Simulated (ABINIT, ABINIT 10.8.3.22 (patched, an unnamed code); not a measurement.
## A GW chain in ABINIT: BAs (F-43m)

Aim: the G0W0 gap of BAs (F-43m) on LDA, step by step.

Program: ABINIT 10.8.3.22 (patched build). Level of theory: LDA and many-body steps on it, plane waves. Results are calculated unless marked as measured.

**The experiments to reproduce.**

- Gap 4.12 eV: direct gap from square of absorption coefficient, average of two samples; spectroscopic ellipsometry; 300 K; bulk crystal (CVT-grown opaque bulk crystals) (“Optical properties of cubic boron arsenide”, 2019, arxiv:1911.04914).

- Gap 2.02 eV: indirect gap from square root of absorption coefficient, average of three samples; transmission and reflection spectroscopy; 300 K; bulk crystal (CVT-grown platelets about 10 um thick) (“Optical properties of cubic boron arsenide”, 2019, arxiv:1911.04914).

- Gap 1.82 eV: indirect gap from Tauc plot of optical absorption; UV-visible absorption, indirect Tauc plot; 300 K; bulk crystal (three thin as-grown single crystals with the same absorption edge) (“Photoluminescence mapping and time-domain thermo-photoluminescence for rapid imaging and measurement of thermal conductivity of boron arsenide”, 2019, arxiv:1910.07149).

## Step 1: Starting point

Symmetry: F-43m, No. 216, cubic system. Conventional cell: a = 4.777 Å, b = 4.777 Å, c = 4.777 Å, α = 90.00°, β = 90.00°, γ = 90.00°. Nearest to B lie 4 As at 2.07 Å. Nearest to As lie 4 B at 2.07 Å. Farther neighbours are not listed.

The cell and positions come from the Crystallography Open Database and are kept as given unless a step says otherwise.

## Step 2: Ground state

This step: ABINIT 10.8.3.22 (patched build); DFT, LDA, plane waves, norm-conserving pseudopotentials.

The ground-state density comes first.

run.abi

```
acell 3*1.0 Angstrom
rprim 
  -0.000000000000 2.388500000000 2.388500000000
  2.388500000000 -0.000000000000 2.388500000000
  2.388500000000 2.388500000000 -0.000000000000
ntypat 2
znucl 5 33
natom 2
typat 1 2
xred 
  0.000000000000 0.000000000000 0.000000000000
  0.250000000000 0.250000000000 0.250000000000
pp_dirpath "pseudos"
pseudos "B.upf, As.upf"
ecut 34
ngkpt 8 8 8
nshiftk 1
shiftk 0 0 0
kptopt 1
chksymbreak 0
nband 14
occopt 1
tolvrs 1e-10
nstep 60
prtwf 0
optforces 0
optstress 0
indata_prefix "in"
outdata_prefix "out"
tmpdata_prefix "tmp"
```

Run with:

```bash
> abinit run.abi > log
```

Numbers of over 12 decimals in the logs are rounded to 6 here.

What it wrote:

```text
.Version 10.8.3.22 of ABINIT. v10.8.2 released Aug 2026.

 Symmetries : space group F-4 3 m (#216); Bravais cF (face-center cubic)
================================================================================
 Values of the parameters that define the memory need of the present run
     intxc =       0    ionmov =       0      iscf =       7    lmnmax =       6
     lnmax =       6     mgfft =      36  mpssoang =       3    mqgrid =    3001
     natom =       2  nloc_mem =       1    nspden =       1   nspinor =       1
    nsppol =       1      nsym =      24    n1xccc =    2501    ntypat =       2
    occopt =       1   xclevel =       1
-    mband =          14        mffmem =           1         mkmem =          29
       mpw =        1762          nfft =       46656          nkpt =          29
================================================================================
  Rough estimation (10% accuracy) of disk space for files :
================================================================================

--------------------------------------------------------------------------------
------------- Echo of variables that govern the present computation ------------
--------------------------------------------------------------------------------
 -outvars: echo values of preprocessed input variables --------
            acell      1.8897261259E+00  1.8897261259E+00  1.8897261259E+00 Bohr

      chksymbreak           0
             ecut      3.40000000E+01 Hartree
-          fftalg         112

              ixc       -1012
              kpt      0.00000000E+00  0.00000000E+00  0.00000000E+00
                       1.25000000E-01  0.00000000E+00  0.00000000E+00
                       2.50000000E-01  0.00000000E+00  0.00000000E+00
                       3.75000000E-01  0.00000000E+00  0.00000000E+00
                       5.00000000E-01  0.00000000E+00  0.00000000E+00
                       1.25000000E-01  1.25000000E-01  0.00000000E+00
                       2.50000000E-01  1.25000000E-01  0.00000000E+00
                       3.75000000E-01  1.25000000E-01  0.00000000E+00
                       5.00000000E-01  1.25000000E-01  0.00000000E+00
   [... 18 further rows ...]
                      -3.75000000E-01  5.00000000E-01  1.25000000E-01
                      -2.50000000E-01  5.00000000E-01  2.50000000E-01
         kptrlatt        8    0    0      0    8    0      0    0    8
          kptrlen      5.10656775E+01
P           mkmem          29
            natom           2
            nband          14
            ngfft          36      36      36
             nkpt          29
            nstep          60
             nsym          24
           ntypat           2
              occ      2.000000  2.000000  2.000000  2.000000  2.000000  2.000000
                       2.000000  2.000000  2.000000  0.000000  0.000000  0.000000
                       0.000000  0.000000
        optforces           0
        optstress           0
            prtwf           0
            rprim     -0.0000000000E+00  2.3885000000E+00  2.3885000000E+00
[...]
spgroup         216

           tolvrs      1.00000000E-10

             xred      0.0000000000E+00  0.0000000000E+00  0.0000000000E+00
[...]
znucl        5.00000   33.00000

================================================================================

 chkinp: Checking input parameters for consistency.

================================================================================
== DATASET  1 ==================================================================
-   mpi_nproc: 1, omp_nthreads: -1 (-1 if OMP is not activated)

--- !DatasetInfo
iteration_state: {dtset: 1, }
dimensions: {natom: 2, nkpt: 29, mband: 14, nsppol: 1, nspinor: 1, nspden: 1, mpw: 1762, }
cutoff_energies: {ecut:  34.0, pawecutdg:  -1.0, }
electrons: {nelect:   1.80000000E+01, charge:   0.00000000E+00, occopt:   1.00000000E+00, tsmear:   1.00000000E-02, }

 Real(R)+Recip(G) space primitive vectors, cartesian coordinates (Bohr,Bohr^-1):
 R(1)=  0.0000000  4.5136109  4.5136109  G(1)= -0.1107761  0.1107761  0.1107761
 R(2)=  4.5136109  0.0000000  4.5136109  G(2)=  0.1107761 -0.1107761  0.1107761
 R(3)=  4.5136109  4.5136109  0.0000000  G(3)=  0.1107761  0.1107761 -0.1107761
 Unit cell volume ucvol=  1.8390873E+02 bohr^3
 Angles (23,13,12)=  6.00000000E+01  6.00000000E+01  6.00000000E+01 degrees

 getcut: wavevector=  0.0000  0.0000  0.0000  ngfft=  36  36  36
         ecut(hartree)=     34.000   => boxcut(ratio)=   2.14862

--- Pseudopotential description ------------------------------------------------
- B Generated using ONCVPSP code by D. R. Hamann
-  5.00000   3.00000  180309                  znucl, zion, pspdat
12 -1012 1 -1 1498                            pspcod,pspxc,lmax,lloc,mmax
     nproj     2     2     0
  pspatm : epsatm=    3.19369156
         --- l  ekb(1:nproj) -->
[...]
pspatm: atomic psp has been read  and splines computed

- As Generated using ONCVPSP code by D. R. Hamann
- 33.00000  15.00000  180309                  znucl, zion, pspdat
12 -1012 2 -1 1326                            pspcod,pspxc,lmax,lloc,mmax
     nproj     2     2     2
  pspatm : epsatm=   28.05037194
         --- l  ekb(1:nproj) -->
[...]
2   -9.901684   -4.018623
 pspatm: atomic psp has been read  and splines computed

   5.62393143E+02                                ecore*ucvol(ha*bohr**3)
--------------------------------------------------------------------------------

_setup2: Arith. and geom. avg. npw (full set) are    1740.061    1740.037

================================================================================

--- !BeginCycle
iteration_state: {dtset: 1, }
solver: {iscf: 7, nstep: 60, nline: 4, wfoptalg: 0, }
tolerances: {tolvrs: 1.00E-10, }

     iter   Etot(hartree)      deltaE(h)  residm     vres2
 ETOT  1  -108.53136016532    -1.085E+02 1.462E+00 1.566E+02
 ETOT  2  -108.91770055917    -3.863E-01 7.013E-02 5.356E+01
 ETOT  3  -108.92706565055    -9.365E-03 6.607E-03 3.454E-01
 ETOT  4  -108.92710388558    -3.824E-05 2.309E-03 1.411E-02
 ETOT  5  -108.92710581564    -1.930E-06 2.096E-03 6.128E-04
 ETOT  6  -108.92710587566    -6.001E-08 1.423E-03 2.856E-06
 ETOT  7  -108.92710587604    -3.868E-10 2.304E-03 3.735E-08
 ETOT  8  -108.92710587605    -6.025E-12 9.094E-04 4.518E-10
 ETOT  9  -108.92710587605     3.865E-12 1.226E-03 1.637E-11

 At SCF step    9       vres2   =  1.64E-11 < tolvrs=  1.00E-10 =>converged.

--- !ResultsGS
iteration_state: {dtset: 1, }
comment   : Summary of ground state results
lattice_vectors:
- [ -0.0000000,   4.5136109,   4.5136109, ]
- [  4.5136109,  -0.0000000,   4.5136109, ]
- [  4.5136109,   4.5136109,  -0.0000000, ]
lattice_lengths: [   6.38321,    6.38321,    6.38321, ]
lattice_angles: [ 60.000,  60.000,  60.000, ] # degrees, (23, 13, 12)
lattice_volume:   1.8390873E+02
convergence: {deltae:  3.865E-12, res2:  1.637E-11, residm:  1.226E-03, diffor:  0.000E+00, }
etotal    :  -1.08927106E+02
entropy   :   0.00000000E+00
fermie    :   2.36679819E-01
cartesian_stress_tensor: null
pressure_GPa: null
xred      :
- [  0.0000E+00,   0.0000E+00,   0.0000E+00,  B]
- [  2.5000E-01,   2.5000E-01,   2.5000E-01, As]
cartesian_forces: null
force_length_stats: {min: null, max: null, mean: null, }

 Integrated electronic density in atomic spheres:
 ------------------------------------------------
 Atom  Sphere_radius  Integrated_density
    1        2.00000          2.53423294
    2        2.00000         12.49050116
================================================================================

 ----iterations are completed or convergence reached----

 Mean square residual over all n,k,spin=   32.815E-07; max=  12.258E-04
 reduced coordinates (array xred) for    2 atoms
       0.000000000000      0.000000000000      0.000000000000
       0.250000000000      0.250000000000      0.250000000000
 rms dE/dt=  0.0000E+00; max dE/dt=  0.0000E+00; dE/dt below (all hartree)
    1       0.000000000000      0.000000000000      0.000000000000
    2       0.000000000000      0.000000000000      0.000000000000

 cartesian coordinates (angstrom) at end:
    1      0.000000     0.000000     0.000000
    2      1.194250     1.194250     1.194250
 length scales=  1.889726125908  1.889726125908  1.889726125908 bohr
              =  1.000000000000  1.000000000000  1.000000000000 angstroms
 prteigrs : about to open file out_EIG
 Fermi (or HOMO) energy (hartree) =   0.23668   Average Vxc (hartree)=  -0.42323
 Eigenvalues (hartree) for nkpt=  29  k points:
 kpt#   1, nband= 14, wtk=  0.00195, kpt=  0.0000  0.0000  0.0000 (reduced coord)
  -1.08684   -1.08684   -1.08684   -1.08595   -1.08595   -0.32904    0.23668    0.23668
   0.23668    0.35665    0.35665    0.35665    0.40745    0.58131
 prteigrs : prtvol=0 or 1, do not print more k-points.

--- !EnergyTerms
iteration_state     : {dtset: 1, }
comment             : Components of total free energy in Hartree
kinetic             :  7.80991706314044E+01
hartree             :  3.04945492151111E+01
xc                  : -2.46157161366196E+01
Ewald energy        : -6.34210613330840E+01
psp_core            :  3.05800141712149E+00
local_psp           : -8.17154835216040E+01
non_local_psp       : -5.08265661483752E+01
total_energy        : -1.08927105876046E+02
total_energy_eV     : -2.96405755064995E+03
band_energy         : -1.08958849788158E+01

== END DATASET(S) ==============================================================
================================================================================

 -outvars: echo values of variables after computation  --------
           etotal     -1.0892710588E+02
            nband          14
             nkpt          29
          spgroup         216
 [... the other variables as echoed above ...]

 Calculation completed.
```

The job ended after 21 s (1 MPI rank of Arm Neoverse V1, shared host; peak memory 0.07 GiB).

This step gave:

```yaml
total_energy: -2964.0576 eV
gap: 1.158 eV
k_of_the_valence_top: 0, 0, 0
k_of_the_conduction_bottom: 0.375, 0.375, 0
least_direct_gap: 3.265 eV
```

The gap is indirect, with the least direct gap 2.11 eV higher.

(Part 1 of 3 ends here.)

[Paths, hosts, dates, memory and timing lines, banners, echoed tables and standing remarks are left out of the program output.]

[Logs are printed without paths, hosts, clocks, repeated set-up lines and the standing remarks that a program may print on its own settings, such as how far it seeks lower states.]

[Runs of the session that timed out or met a known fault of the program may be left out.]

[Hosts, paths, dates, database ids (printed as entryN), source tags and the programs' standing remarks are cut or masked in the printed files.]

[G0W0 gaps are taken among the corrected bands and points alone; a level outside them can change the order at an edge.]

[Where the unnamed code stands beside ABINIT at settings called matched, ABINIT's density can come from a denser mesh and the files from another edition; pairs whose starting gaps differed by over 0.03 eV were left out, so agreement reads better than it is.]
